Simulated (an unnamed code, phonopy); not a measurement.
# Yb: free energy at 300 K against volume, fitted and tested on a withheld row

System: Yb, 1 Yb in the cell, space group Fm-3m. From the study “How Yb (Fm-3m) expands on warming”.

Method: DFT PBE, scalar-relativistic, plane waves, PAW (unnamed code). Settings shared by all rows: Gaussian occupations. The q-mesh is coarse, and the expansion can converge slowly with it.

Computed values, one withheld:

```
volume (Å³/atom)  free energy at 300 K (meV/atom)
           35.65                             4.43
          36.187                             3.80
          36.569                             3.92
          37.512                             6.07
           38.48                            10.74
          39.472                                ?
           40.49                            27.10
```

**Question.** Choose a law, fit it, and give the withheld free energy at 300 K (volume = 39.472 Å³/atom).

**Law.** Energy against volume follows the Birch–Murnaghan form, which is a polynomial in the Eulerian strain: third order, a cubic in t = (V/37.512)^(−2/3) − 1. In symbols, E = c0 + c1 t + c2 t² + c3 t³, with free energy at 300 K in meV/atom.

**Fit.** Least squares on 6 rows gives c0 = 6.0691, c1 = -202.134, c2 = 4471.09 and c3 = 242.672.

```csv
volume (Å³/atom),t,computed,fit,computed − fit
35.65,0.034524,4.43,4.430,0.000
36.187,0.024264,3.80,3.800,0.000
36.569,0.017118,3.92,3.920,0.000
37.512,0,6.07,6.069,0.001
38.48,-0.016842,10.74,10.740,0.000
40.49,-0.049654,27.10,27.100,0.000
```

The slope vanishes at t = 0.02256, so the minimum lies at V = 37.512 × (1 + t)^(−3/2) = 36.28 Å³/atom. There B = V d²E/dV² = (4/9)(1 + t)² (d²E/dt²) / V = 18.4 GPa.

**Prediction.** At volume = 39.472 Å³/atom, t = -0.033384, so the law predicts 17.791 meV/atom. The computed value is 17.79 meV/atom, within one unit of its last digit of the prediction. The row lies between fitted rows, so this is an interpolation. The miss is of the size of the rounding of the printed values.

Wall times in the study that this comes from, which may hold more runs than are used here (unnamed code, PBE, Yb, 1 atom), all on 4 threads of Arm Neoverse V2, shared host:

| run | k-mesh | cutoff | q-mesh | wall time |
| --- | --- | --- | --- | --- |
| SCF | 6×6×6 | 420 eV | – | 0.33 s |
| cell relaxation | 12×12×12 | 420 eV | – | 5.3 s |
| cell relaxation | 14×14×14 | 420 eV | – | 1.9 s |
| cell relaxation | 16×16×16 | 420 eV | – | 2.6 s |
| DFPT phonons and thermal expansion | 16×16×16 | 487.2 eV | 2×2×2 | 8.6 min |

[Logs are printed without paths, hosts, clocks, repeated set-up lines and the standing remarks that a program may print on its own settings, such as how far it seeks lower states.]

[Hosts, paths, dates, database ids (printed as entryN), source tags and the programs' standing remarks are cut or masked in the printed files.]

[A step with changed settings may run another functional than the one named; its input shows which.]
